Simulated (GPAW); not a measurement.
## LiF (Griceite): convergence and level of theory in optics

How far do the settings move the optical read-outs of LiF (Griceite)?

Main program and level: GPAW 26.7.0; DFT, PBE, plane-wave PAW (GPAW data sets), scalar-relativistic, RPA, optical limit.

Most raw output is cut from this account.

## 1. Set-up

Symmetry: Fm-3m, No. 225, cubic system. Conventional cell: a = 4.028 Å, b = 4.028 Å, c = 4.028 Å, α = 90.00°, β = 90.00°, γ = 90.00°. Nearest to F lie 6 Li at 2.01 Å. Li has 6 F at 2.01 Å nearest. Farther neighbours and most contacts between anions are not listed.

As a file:

```xyz
2
Lattice="0.0000 2.0140 2.0140 2.0140 0.0000 2.0140 2.0140 2.0140 0.0000" Properties=species:S:1:pos:R:3 pbc="T T T"
F     2.0140    2.0140    2.0140
Li    0.0000    0.0000    0.0000
```

## 2. Bands for the response

The response needs many more empty bands than the density does.

This step: DFT, PBE, plane-wave PAW (GPAW data sets), scalar-relativistic, bands at fixed density (GPAW 26.7.0).

Input file nscf.py:

```python
from ase.dft.bandgap import bandgap
from gpaw import GPAW, FermiDirac

calc = GPAW('gs.gpw').fixed_density(kpts={'size': (17, 17, 17), 'gamma': True}, nbands=23, convergence={'bands': 17},
                                    occupations=FermiDirac(0.001), txt='nscf.txt')
print('gap (eV)', bandgap(calc, output=None)[0])
print('direct gap (eV)', bandgap(calc, direct=True, output=None)[0])
print('top band over the Fermi level (eV)', min(calc.get_eigenvalues(kpt=k)[16] for k in range(len(calc.get_ibz_k_points()))) - calc.get_fermi_level())
calc.write('full.gpw', mode='all')
```

The run is started by

```sh
OMP_NUM_THREADS=1 python nscf.py
```

The job ended after 36 s (1 thread of Arm Neoverse N1, shared host; peak memory 0.17 GiB).

Numbers from this step:

| Property | Result |
| --- | --- |
| gap on the k-mesh | 9.065 eV |
| direct gap on the mesh | 9.069 eV |

## 3. Dielectric function, RPA

Local fields let the induced charge screen the field inside the cell, which as a rule lowers ε, most along directions where the density is uneven.

This step: DFT, PBE, plane-wave PAW (GPAW data sets), scalar-relativistic, RPA, optical limit (GPAW 26.7.0).

Input file df.py:

```python
from gpaw.response.df import DielectricFunction

df = DielectricFunction('full.gpw', frequencies={'type': 'nonlinear', 'domega0': 0.03, 'omega2': 8},
                        ecut=70,
                        eta=0.12,
                        nbands=17,
                        txt='df.txt')
for direction in ['x']:
    df.get_dielectric_function(xc='RPA', direction=direction, filename=f'df_{direction}.csv')
```

The run is started by

```sh
OMP_NUM_THREADS=1 python df.py
```

Wall time 7.2 s (1 thread); peak memory 0.18 GiB.

Read-outs, printed or worked out from the files:

* electronic dielectric constant ε∞, mean over x, y and z (by symmetry where fewer were run): 1.930
* main peak of Im epsilon, first axis: 11.11 eV

Values under the direct gap are tails of Lorentzian lines. The Im ε, E ∥ x by photon energy; read off at these points:

| photon energy (eV) | Im ε, E ∥ x |
| --- | --- |
| 0.000 | 0 |
| 0.250 | 2.5e-4 |
| 0.500 | 5.1e-4 |
| 0.750 | 7.6e-4 |
| 1.000 | 0.00102 |
| 1.250 | 0.00129 |
| 1.500 | 0.00156 |
| 1.750 | 0.00184 |
| 2.000 | 0.00213 |
| 2.250 | 0.00243 |
| 2.500 | 0.00274 |
| 2.750 | 0.00307 |
| 3.000 | 0.00342 |
| 3.250 | 0.00379 |
| 3.500 | 0.00418 |
| 3.750 | 0.00460 |
| 4.000 | 0.00505 |
| 4.250 | 0.00554 |
| 4.500 | 0.00607 |
| 4.750 | 0.00665 |
| 5.000 | 0.00729 |
| 5.250 | 0.00800 |
| 5.500 | 0.00880 |
| 5.750 | 0.00970 |
| 6.000 | 0.0107 |
| 6.250 | 0.0119 |
| 6.500 | 0.0133 |
| 6.750 | 0.0149 |
| 7.000 | 0.0168 |
| 7.250 | 0.0191 |
| 7.500 | 0.0220 |
| 7.750 | 0.0258 |
| 8.000 | 0.0309 |
| 8.250 | 0.0381 |
| 8.500 | 0.0496 |
| 8.750 | 0.0719 |
| 9.000 | 0.143 |
| 9.250 | 0.352 |
| 9.500 | 0.544 |
| 9.750 | 0.712 |
| 10.000 | 0.783 |
| 10.250 | 1.03 |
| 10.500 | 1.19 |
| 10.750 | 1.46 |
| 11.000 | 2.26 |
| 11.103 | 2.51 |
| 11.250 | 2.30 |
| 11.500 | 2.38 |
| 11.556 | 2.40 |
| 11.750 | 2.10 |
| 12.000 | 2.03 |
| 12.250 | 1.59 |
| 12.500 | 1.75 |
| 12.750 | 1.54 |
| 13.000 | 1.30 |
| 13.250 | 1.17 |
| 13.500 | 1.17 |
| 13.750 | 1.09 |

The Im ε, E ∥ x has its highest peak at 11.1 eV. 

## 4. Scissors of 2 eV

A scissors shift moves all empty bands up rigidly, as a cheap stand-in for the quasiparticle correction.

df.py: that of step 3 with these lines changed.

```diff
@@ -6,2 +6,3 @@
                         nbands=17,
+                        eshift=2,
                         txt='df.txt')
```

The run is started by

```sh
OMP_NUM_THREADS=1 python df.py
```

The job ended after 7.1 s (1 thread; peak memory 0.18 GiB).

This step gave:

```
electronic dielectric constant ε∞, mean over x, y and z (by symmetry where fewer were run) : 1.829
main peak of Im epsilon, first axis                                                        : 13.12 eV
```

The Im ε has structure finer than the step of the table below, so its rows give means over 0.5 eV, whole bins alone (the curve runs from 0 to 14.0 eV). Peaks (eV: height): base run 11.10: 2.51; scissors of 2 eV 13.08: 2.48.

The runs together. The Im ε by photon energy; means over each step:

| photon energy (eV) | base run | scissors of 2 eV |
| --- | --- | --- |
| 0.5 | 5.1e-4 | 3.3e-4 |
| 1.0 | 0.00102 | 6.7e-4 |
| 1.5 | 0.00156 | 0.00101 |
| 2.0 | 0.00213 | 0.00137 |
| 2.5 | 0.00275 | 0.00175 |
| 3.0 | 0.00342 | 0.00216 |
| 3.5 | 0.00418 | 0.00260 |
| 4.0 | 0.00505 | 0.00308 |
| 4.5 | 0.00608 | 0.00362 |
| 5.0 | 0.00730 | 0.00423 |
| 5.5 | 0.00882 | 0.00493 |
| 6.0 | 0.0107 | 0.00574 |
| 6.5 | 0.0133 | 0.00672 |
| 7.0 | 0.0169 | 0.00790 |
| 7.5 | 0.0222 | 0.00937 |
| 8.0 | 0.0313 | 0.0113 |
| 8.5 | 0.0514 | 0.0138 |
| 9.0 | 0.171 | 0.0173 |
| 9.5 | 0.524 | 0.0226 |
| 10.0 | 0.840 | 0.0317 |
| 10.5 | 1.23 | 0.0518 |
| 11.0 | 2.09 | 0.172 |
| 11.5 | 2.26 | 0.525 |
| 12.0 | 1.96 | 0.839 |
| 12.5 | 1.64 | 1.23 |
| 13.0 | 1.32 | 2.09 |
| 13.5 | 1.18 | 2.27 |

ε∞ goes from 1.93 to 1.83, at about the same cost with the bands' step included (this step alone took 7.1 s, against 7.2 s).

## 5. Scissors of 3 eV

The gap is opened by hand; the transitions move up and the static response falls.

df.py: that of step 4 with these lines changed.

```diff
@@ -6,3 +6,3 @@
                         nbands=17,
-                        eshift=2,
+                        eshift=3,
                         txt='df.txt')
```

The run is started by

```sh
OMP_NUM_THREADS=1 python df.py
```

Elapsed: 7 s, on 1 thread; peak memory 0.18 GiB.

Read-outs, printed or worked out from the files:

```
electronic dielectric constant ε∞, mean over x, y and z (by symmetry where fewer were run) : 1.787
```

The runs together. Im ε against photon energy; read off at these points:

| photon energy (eV) | base run | scissors of 3 eV |
| --- | --- | --- |
| 0.00 | 0 | 0 |
| 0.50 | 5.1e-4 | 2.7e-4 |
| 1.00 | 0.00102 | 5.5e-4 |
| 1.50 | 0.00156 | 8.4e-4 |
| 2.00 | 0.00213 | 0.00113 |
| 2.50 | 0.00274 | 0.00144 |
| 3.00 | 0.00342 | 0.00176 |
| 3.50 | 0.00418 | 0.00211 |
| 4.00 | 0.00505 | 0.00249 |
| 4.50 | 0.00607 | 0.00291 |
| 5.00 | 0.00729 | 0.00337 |
| 5.50 | 0.00880 | 0.00389 |
| 6.00 | 0.0107 | 0.00448 |
| 6.50 | 0.0133 | 0.00516 |
| 7.00 | 0.0168 | 0.00596 |
| 7.50 | 0.0220 | 0.00692 |
| 8.00 | 0.0309 | 0.00809 |
| 8.50 | 0.0496 | 0.00955 |
| 9.00 | 0.143 | 0.0114 |
| 9.50 | 0.544 | 0.0139 |
| 10.00 | 0.783 | 0.0174 |
| 10.50 | 1.19 | 0.0226 |
| 11.00 | 2.26 | 0.0315 |
| 11.10 | 2.50 | 0.0340 |
| 11.50 | 2.38 | 0.0502 |
| 12.00 | 2.03 | 0.144 |
| 12.50 | 1.75 | 0.548 |
| 13.00 | 1.30 | 0.781 |
| 13.50 | 1.17 | 1.20 |

ε∞ goes from 1.93 to 1.79, at about the same cost with the bands' step included (this step alone took 7 s, against 7.2 s).

## 6. ALDA kernel

ALDA on top of RPA lets exchange and correlation respond too.

This step: DFT, PBE, plane-wave PAW (GPAW data sets), scalar-relativistic, linear-response TDDFT with the ALDA kernel, optical limit (GPAW 26.7.0).

Input file df.py:

```python
from gpaw.response.df import DielectricFunction

df = DielectricFunction('full.gpw', frequencies={'type': 'nonlinear', 'domega0': 0.03, 'omega2': 8},
                        ecut=70,
                        eta=0.12,
                        nbands=17,
                        txt='df.txt')
for direction in ['x']:
    df.get_dielectric_function(xc='ALDA', direction=direction, filename=f'df_{direction}.csv')
```

The run is started by

```sh
OMP_NUM_THREADS=1 python df.py
```

Elapsed: 7.7 s, on 1 thread; peak memory 0.23 GiB.

Numbers from this step:

- electronic dielectric constant ε∞, mean over x, y and z (by symmetry where fewer were run): 1.965
- main peak of Im epsilon, first axis: 11.11 eV

The runs together. Table of Im ε by photon energy; read off at these points:

| photon energy (eV) | base run | ALDA kernel |
| --- | --- | --- |
| 0.00 | 0 | 0 |
| 0.50 | 5.1e-4 | 5.2e-4 |
| 1.00 | 0.00102 | 0.00106 |
| 1.50 | 0.00156 | 0.00161 |
| 2.00 | 0.00213 | 0.00220 |
| 2.50 | 0.00274 | 0.00283 |
| 3.00 | 0.00342 | 0.00352 |
| 3.50 | 0.00418 | 0.00430 |
| 4.00 | 0.00505 | 0.00520 |
| 4.50 | 0.00607 | 0.00624 |
| 5.00 | 0.00729 | 0.00749 |
| 5.50 | 0.00880 | 0.00903 |
| 6.00 | 0.0107 | 0.0110 |
| 6.50 | 0.0133 | 0.0136 |
| 7.00 | 0.0168 | 0.0171 |
| 7.50 | 0.0220 | 0.0224 |
| 8.00 | 0.0309 | 0.0313 |
| 8.50 | 0.0496 | 0.0501 |
| 9.00 | 0.143 | 0.143 |
| 9.50 | 0.544 | 0.542 |
| 10.00 | 0.783 | 0.780 |
| 10.50 | 1.19 | 1.19 |
| 11.00 | 2.26 | 2.27 |
| 11.10 | 2.50 | 2.52 |
| 11.50 | 2.38 | 2.40 |
| 12.00 | 2.03 | 2.06 |
| 12.50 | 1.75 | 1.78 |
| 13.00 | 1.30 | 1.33 |
| 13.50 | 1.17 | 1.22 |

ε∞ goes from 1.93 to 1.97 and the main peak stays at 11.1 eV, at about the same cost with the bands' step included (this step alone took 7.7 s, against 7.2 s).

## 7. ALDA kernel with scissors of 0.5 eV

The adiabatic LDA kernel adds short-range exchange and correlation to the response; in crystals it binds no excitons.

df.py: that of step 6 with these lines changed.

```diff
@@ -6,2 +6,3 @@
                         nbands=17,
+                        eshift=0.5,
                         txt='df.txt')
```

The run is started by

```sh
OMP_NUM_THREADS=1 python df.py
```

Run time: 7.5 s. Hardware: 1 thread; peak memory 0.23 GiB.

Numbers from this step:

| Item | Value |
| --- | --- |
| electronic dielectric constant ε∞, mean over x, y and z (by symmetry where fewer were run) | 1.936 |
| main peak of Im epsilon, first axis | 11.61 eV |

The runs together. Im ε against photon energy; read off at these points:

| photon energy (eV) | base run | ALDA kernel with scissors of 0.5 eV |
| --- | --- | --- |
| 0.000 | 0 | 0 |
| 0.250 | 2.5e-4 | 2.3e-4 |
| 0.500 | 5.1e-4 | 4.7e-4 |
| 0.750 | 7.6e-4 | 7.0e-4 |
| 1.000 | 0.00102 | 9.4e-4 |
| 1.250 | 0.00129 | 0.00119 |
| 1.500 | 0.00156 | 0.00144 |
| 1.750 | 0.00184 | 0.00169 |
| 2.000 | 0.00213 | 0.00195 |
| 2.250 | 0.00243 | 0.00223 |
| 2.500 | 0.00274 | 0.00251 |
| 2.750 | 0.00307 | 0.00280 |
| 3.000 | 0.00342 | 0.00311 |
| 3.250 | 0.00379 | 0.00344 |
| 3.500 | 0.00418 | 0.00379 |
| 3.750 | 0.00460 | 0.00415 |
| 4.000 | 0.00505 | 0.00454 |
| 4.250 | 0.00554 | 0.00496 |
| 4.500 | 0.00607 | 0.00542 |
| 4.750 | 0.00665 | 0.00591 |
| 5.000 | 0.00729 | 0.00645 |
| 5.250 | 0.00800 | 0.00703 |
| 5.500 | 0.00880 | 0.00768 |
| 5.750 | 0.00970 | 0.00840 |
| 6.000 | 0.0107 | 0.00921 |
| 6.250 | 0.0119 | 0.0101 |
| 6.500 | 0.0133 | 0.0111 |
| 6.750 | 0.0149 | 0.0123 |
| 7.000 | 0.0168 | 0.0137 |
| 7.250 | 0.0191 | 0.0153 |
| 7.500 | 0.0220 | 0.0173 |
| 7.750 | 0.0258 | 0.0196 |
| 8.000 | 0.0309 | 0.0226 |
| 8.250 | 0.0381 | 0.0264 |
| 8.500 | 0.0496 | 0.0315 |
| 8.750 | 0.0719 | 0.0387 |
| 9.000 | 0.143 | 0.0502 |
| 9.250 | 0.352 | 0.0725 |
| 9.500 | 0.544 | 0.143 |
| 9.750 | 0.712 | 0.356 |
| 10.000 | 0.783 | 0.541 |
| 10.250 | 1.03 | 0.702 |
| 10.500 | 1.19 | 0.781 |
| 10.750 | 1.46 | 1.03 |
| 11.000 | 2.26 | 1.20 |
| 11.103 | 2.51 | 1.38 |
| 11.250 | 2.30 | 1.45 |
| 11.500 | 2.38 | 2.27 |
| 11.556 | 2.40 | 2.47 |
| 11.633 | 2.31 | 2.51 |
| 11.750 | 2.10 | 2.31 |
| 12.000 | 2.03 | 2.40 |
| 12.250 | 1.59 | 2.11 |
| 12.500 | 1.75 | 2.06 |
| 12.750 | 1.54 | 1.61 |
| 13.000 | 1.30 | 1.78 |
| 13.250 | 1.17 | 1.58 |
| 13.500 | 1.17 | 1.33 |
| 13.750 | 1.09 | 1.21 |

ε∞ goes from 1.93 to 1.94 and the main peak goes from 11.1 to 11.6 eV, at about the same cost with the bands' step included (this step alone took 7.5 s, against 7.2 s). Kernel and scissors change together here, so their effects are mixed.

## 8. ALDA kernel with scissors of 1 eV

df.py: that of step 7 with these lines changed.

```diff
@@ -6,3 +6,3 @@
                         nbands=17,
-                        eshift=0.5,
+                        eshift=1,
                         txt='df.txt')
```

The run is started by

```sh
OMP_NUM_THREADS=1 python df.py
```

Run time: 7.6 s. Hardware: 1 thread; peak memory 0.23 GiB.

Numbers from this step:

- electronic dielectric constant ε∞, mean over x, y and z (by symmetry where fewer were run): 1.909
- main peak of Im epsilon, first axis: 12.12 eV

The Im ε has structure finer than the step of the table below, so its rows give means over 0.5 eV, whole bins alone (the curve runs from 0 to 14.0 eV). Peaks (eV: height): base run 11.10: 2.51; ALDA kernel with scissors of 1 eV 12.10: 2.52.

The runs together. Im ε against photon energy; means over each step:

| photon energy (eV) | base run | ALDA kernel with scissors of 1 eV |
| --- | --- | --- |
| 0.5 | 5.1e-4 | 4.2e-4 |
| 1.0 | 0.00102 | 8.5e-4 |
| 1.5 | 0.00156 | 0.00129 |
| 2.0 | 0.00213 | 0.00175 |
| 2.5 | 0.00275 | 0.00224 |
| 3.0 | 0.00342 | 0.00277 |
| 3.5 | 0.00418 | 0.00336 |
| 4.0 | 0.00505 | 0.00401 |
| 4.5 | 0.00608 | 0.00475 |
| 5.0 | 0.00730 | 0.00561 |
| 5.5 | 0.00882 | 0.00663 |
| 6.0 | 0.0107 | 0.00786 |
| 6.5 | 0.0133 | 0.00937 |
| 7.0 | 0.0169 | 0.0113 |
| 7.5 | 0.0222 | 0.0139 |
| 8.0 | 0.0313 | 0.0175 |
| 8.5 | 0.0514 | 0.0228 |
| 9.0 | 0.171 | 0.0320 |
| 9.5 | 0.524 | 0.0520 |
| 10.0 | 0.840 | 0.172 |
| 10.5 | 1.23 | 0.523 |
| 11.0 | 2.09 | 0.835 |
| 11.5 | 2.26 | 1.23 |
| 12.0 | 1.96 | 2.10 |
| 12.5 | 1.64 | 2.29 |
| 13.0 | 1.32 | 1.98 |
| 13.5 | 1.18 | 1.67 |

ε∞ goes from 1.93 to 1.91 and the main peak goes from 11.1 to 12.1 eV, at about the same cost with the bands' step included (this step alone took 7.6 s, against 7.2 s). Kernel and scissors change together here, so their effects are mixed.

## 9. Runs side by side

Times include the step that made the bands; memory is that of the last step alone.

Times are for 1 thread of Arm Neoverse N1, shared host. The series side by side:

| no. | run | electronic dielectric constant ε∞, mean over x, y and z (by symmetry where fewer were run) | time | memory (GiB) |
| --- | --- | --- | --- | --- |
| 1 | dielectric function, RPA | 1.930 | 43 s | 0.18 |
| 2 | scissors of 2 eV | 1.829 | 43 s | 0.18 |
| 3 | scissors of 3 eV | 1.787 | 43 s | 0.18 |
| 4 | ALDA kernel | 1.965 | 44 s | 0.23 |
| 5 | ALDA kernel with scissors of 0.5 eV | 1.936 | 43 s | 0.23 |
| 6 | ALDA kernel with scissors of 1 eV | 1.909 | 43 s | 0.23 |

## 10. Outcome

```json
{"electronic dielectric constant ε∞, mean over x, y and z (by symmetry where fewer were run) (RPA)": "1.93", "main peak of Im epsilon, first axis": "11.1 eV"}
```

ε∞ moves most in “scissors of 3 eV” (-7 %), “scissors of 2 eV” (-5 %) and “ALDA kernel” (+2 %). It changes by under 1 % in “ALDA kernel with scissors of 0.5 eV”. On the mesh the gap is 9.07 eV and the least direct gap 9.07 eV. Across the runs of step 9 the electronic dielectric constant ε∞, mean over x, y and z (by symmetry where fewer were run) runs from 1.79 (scissors of 3 eV) to 1.97 (ALDA kernel). In the base spectrum excitons and phonon-assisted transitions are missing; PBE gaps are as a rule too small, which pulls the onset down and ε∞ up. The sum runs over mesh points, so small or evenly spaced maxima can still be ripples of the mesh. In this version of GPAW the matrix elements of the optical limit are incomplete, which can lower ε − 1 by up to a tenth where first-row anions or d states rule, and shift it by more in d metals.

[Machine, clock and banner lines and Python warnings are left out of the logs.]

[Logs are printed without paths, hosts, clocks, repeated set-up lines and the standing remarks that a program may print on its own settings, such as how far it seeks lower states.]

[Hosts, paths, dates, database ids (printed as entryN), source tags and the programs' standing remarks are cut or masked in the printed files.]
